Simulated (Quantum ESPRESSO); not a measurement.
# PrSb: parallel and opposed starts, part 2 of 2

Aim: find out which collinear order of PrSb costs least.

Quantum ESPRESSO 7.5; PBE with U = 7.5 eV on Pr f (atomic projectors); plane waves with SSSP 1.3 efficiency PBE potentials, no spin-orbit coupling.

So far. Step 3 (Run 2, typed as antiferro q=(0,1/2,0) +−): After 82 cycles the residual stands at 0.12. Step 4 (Run 3, typed as antiferro q=(0,1/2,1/2) +−): After 78 cycles the residual stands at 0.0043.

### Step 5. Run 4 (antiferro q=(1/2,1/2,1/2) +−)

The cell is doubled to 4 atoms to hold this order.

The input, pw.in:

```
&CONTROL
  calculation = 'scf'
  prefix = 'pwscf'
  outdir = './tmp'
  pseudo_dir = './pseudo'
  disk_io = 'nowf'
  tprnfor = .true.
  tstress = .true.
/
&SYSTEM
  ibrav = 0
  celldm(1) = 8
  nat = 4
  ntyp = 3
  ecutwfc = 50
  ecutrho = 400
  nbnd = 37
  occupations = 'smearing'
  smearing = 'fd'
  degauss = 0.00999582
  nspin = 2
  starting_magnetization(1) = 0.1538
  starting_magnetization(2) = -0.1538
  starting_magnetization(3) = 0
/
&ELECTRONS
  conv_thr = 8d-09
  electron_maxstep = 150
  mixing_beta = 0.3
/
ATOMIC_SPECIES
Pr1   140.9077 Pr.paw.z_13.atompaw.wentzcovitch.v1.2.upf
Pr2   140.9077 Pr.paw.z_13.atompaw.wentzcovitch.v1.2.upf
Sb    121.7600 sb_pbe_v1.4.uspp.F.UPF
CELL_PARAMETERS alat
   1.8235857102639    0.0000000000000    0.0000000000000
   0.9117928551319    0.9117928551319    0.0000000000000
   0.9117928551319    0.0000000000000    0.7528196448978
ATOMIC_POSITIONS crystal
Pr1     0.0000000000    0.0000000000    0.0000000000
Pr2     0.5000000000    0.0000000000    0.0000000000
Sb      0.7500000000    0.5000000000    0.5000000000
Sb      0.2500000000    0.5000000000    0.5000000000
K_POINTS automatic
4 8 8 0 0 0
HUBBARD {atomic}
U Pr1-4f 7.5000
U Pr2-4f 7.5000
```

Started as:

```console
$ OMP_NUM_THREADS=1 mpirun -n 4 pw.x -nk 4 -in pw.in > pw.out
```

The program printed:

```text
     [... lines left out ...]
Program PWSCF v.7.5 starts
     [... lines left out ...]
     number of atoms/cell      =            4
     [... lines left out ...]
     number of electrons       =        56.00
     number of Kohn-Sham states=           37
     kinetic-energy cutoff     =      50.0000  Ry
     charge density cutoff     =     400.0000  Ry
     scf convergence threshold =      8.0E-09
     [... lines left out ...]
     16 Sym. Ops., with inversion, found
     [... lines left out ...]
     number of k points=    39  Fermi-Dirac smearing, width (Ry)=  0.0100
     [... lines left out ...]
     iteration #127     ecut=    50.00 Ry     beta= 0.30
     [... lines left out ...]
[key lines of the parts left out:]
total energy              =   -1386.13740434 Ry
total magnetization       =     0.40 Bohr mag/cell
```

Run time: 18 min. Hardware: 4 MPI ranks of Arm Neoverse V2, shared host; peak memory 1.6 GiB.

Residual by cycle:

cycle, log10 residual and a bar from the least value:
```
        1        1.7 ##############################
       12        1.0 ###########################
       24        1.1 ###########################
       35        0.9 ##########################
       46        0.1 #######################
       58        0.2 ########################
       69        0.3 ########################
       81       -1.0 ###################
       92       -2.4 #############
      103       -3.0 ##########
      115       -3.9 ######
      126       -5.4
```

The run was cut off at its time limit.

After 126 cycles the residual stands at 3.7e-6.

### Step 6. Start 5: no spin polarisation

The input, pw.in:

```
&CONTROL
  calculation = 'scf'
  prefix = 'pwscf'
  outdir = './tmp'
  pseudo_dir = './pseudo'
  disk_io = 'nowf'
  tprnfor = .true.
  tstress = .true.
/
&SYSTEM
  ibrav = 0
  celldm(1) = 8
  nat = 2
  ntyp = 2
  ecutwfc = 50
  ecutrho = 400
  nbnd = 21
  occupations = 'smearing'
  smearing = 'fd'
  degauss = 0.00999582
/
&ELECTRONS
  conv_thr = 4d-09
  electron_maxstep = 150
  mixing_beta = 0.3
/
ATOMIC_SPECIES
Pr    140.9077 Pr.paw.z_13.atompaw.wentzcovitch.v1.2.upf
Sb    121.7600 sb_pbe_v1.4.uspp.F.UPF
CELL_PARAMETERS alat
   0.9117928551319    0.0000000000000    0.0000000000000
   0.0000000000000    0.9117928551319    0.0000000000000
   0.0000000000000    0.0000000000000    0.7528196448978
ATOMIC_POSITIONS crystal
Pr      0.0000000000    0.0000000000    0.0000000000
Sb      0.5000000000    0.5000000000    0.5000000000
K_POINTS automatic
8 8 8 0 0 0
HUBBARD {atomic}
U Pr-4f 7.5000
```

The program printed:

```text
     [... lines left out ...]
Program PWSCF v.7.5 starts
     [... lines left out ...]
     number of atoms/cell      =            2
     [... lines left out ...]
     number of electrons       =        28.00
     number of Kohn-Sham states=           21
     kinetic-energy cutoff     =      50.0000  Ry
     charge density cutoff     =     400.0000  Ry
     scf convergence threshold =      4.0E-09
     [... lines left out ...]
     16 Sym. Ops., with inversion, found
     [... lines left out ...]
     number of k points=    75  Fermi-Dirac smearing, width (Ry)=  0.0100
     [... lines left out ...]
     iteration # 43     ecut=    50.00 Ry     beta= 0.30
     [... lines left out ...]
     Tr[ns(  1)] =   1.92501
     [... lines left out ...]
     the Fermi energy is    16.1193 ev
!    total energy              =    -692.89555509 Ry
     estimated scf accuracy    <          1.6E-09 Ry
     smearing contrib. (-TS)   =      -0.03805499 Ry
     [... lines left out ...]
     convergence has been achieved in  43 iterations
     [... lines left out ...]
     Total force =     0.000000     Total SCF correction =     0.000000
     [... lines left out ...]
          total   stress  (Ry/bohr**3)                   (kbar)     P=      137.63
     [... lines left out ...]
```

Wall time 62 s (4 MPI ranks); peak memory 0.82 GiB; 4.1 min of CPU time.

Numbers from this step:

* smearing term TS: 0.5178 eV
* pressure: 13.76 GPa
* final state: non-magnetic (no spin polarisation)

### Step 7. What a mistake does

One input was spoiled on purpose, to see how the program answers.

The input, pw.in:

```
&CONTROL
  calculation = 'scf'
  prefix = 'pwscf'
  outdir = './tmp'
  pseudo_dir = './pseudo'
  disk_io = 'nowf'
  tprnfor = .true.
  tstress = .true.
/
&SYSTEM
  ibrav = 0
  nat = 3
  ntyp = 2
  ecutwfc = 50
  ecutrho = 400
  nbnd = 22
  occupations = 'smearing'
  smearing = 'fd'
  degauss = 0.00999582
  nspin = 2
  starting_magnetization(1) = 0.1538
  starting_magnetization(2) = 0
/
&ELECTRONS
  conv_thr = 4d-09
  electron_maxstep = 50
  mixing_beta = 0.3
/
ATOMIC_SPECIES
Pr    140.9077 Pr.paw.z_13.atompaw.wentzcovitch.v1.2.upf
Sb    121.7600 sb_pbe_v1.4.uspp.F.UPF
CELL_PARAMETERS angstrom
   3.8600000000    0.0000000000    0.0000000000
   0.0000000000    3.8600000000    0.0000000000
   0.0000000000    0.0000000000    3.1870000000
ATOMIC_POSITIONS crystal
Pr      0.0000000000    0.0000000000    0.0000000000
Sb      0.5000000000    0.5000000000    0.5000000000
K_POINTS automatic
8 8 8 0 0 0
HUBBARD {atomic}
U Pr-4f 7.5000
```

The program printed:

```text
     [... lines left out ...]
Program PWSCF v.7.5 starts
     Error in routine read_cards (3):
     wrong number of columns in ATOMIC_POSITIONS
 %%%%%%%%%%%%%%%%%%%%%%%%%%%%%%%%%%%%%%%%%%%%%%%%%%%%%%%%%%%%%%%%%%%%%%%%%%%%%%
     stopping ...
```

Wall time 0.5 s (4 MPI ranks); peak memory 0.05 GiB.

The input was rejected at the start.

The program's message: “read_cards (3): wrong number of columns in ATOMIC_POSITIONS”

The fault put into the input: a wrong number of atoms.

### Step 8. The states side by side

An order is kept where moments of 0.15 μB or more survive with the typed signs; meshes match where a doubled cell samples the same k points as the first cell.

Orders:

```tsv
start	final state	typed order kept	energy over the lowest (meV a seeded atom)	largest site moment (μB)	net moment (μB a cell of the first run)	mesh matched	CPU time (s)
ferro +	ferromagnetic	yes	0	2.031	2.069	yes	462.4
no spin polarisation	non-magnetic	-	5489	0	0	yes	246.1
```

### Step 9. Occupations of the corrected shells in the lowest state

Occupations of the Hubbard shells:

```tsv
block	type	shell	spin	electrons	occupation numbers
1	Pr	4f	up	2.029	0.006 0.006 0.007 0.007 0.007 0.995 0.999
1	Pr	4f	down	0.0515	0.005 0.006 0.006 0.006 0.006 0.007 0.017
```

### Step 10. Outcome

```
state of the parallel start              : ferromagnetic (from ferro +)
largest site moment                      : 2.03 μB
state without moments (under the same U) : 5489 meV a seeded atom higher
```

Under a U the spinless run pays the Hubbard penalty of a partly filled shell, so its energy overstates what forming the moments gains. No opposed start converged, so the orders are not ranked. Open 4f shells have many stationary orbital fillings, so the state need not be the lowest, and spin-only moments miss the orbital part. Energies are free energies at an electronic temperature of 1580 K, which lowers moments and differences where the moments are itinerant.

[Logs and program files are shortened in this print: banners, set-up blocks, solver, clock and traceback lines can be left out without a mark of their own.]

[Logs are printed without paths, hosts, clocks, repeated set-up lines and the standing remarks that a program may print on its own settings, such as how far it seeks lower states.]

[Hosts, paths, dates, database ids (printed as entryN), source tags and the programs' standing remarks are cut or masked in the printed files.]

[Where a cell is said to come from a database of computed structures, the database is the Materials Project.]
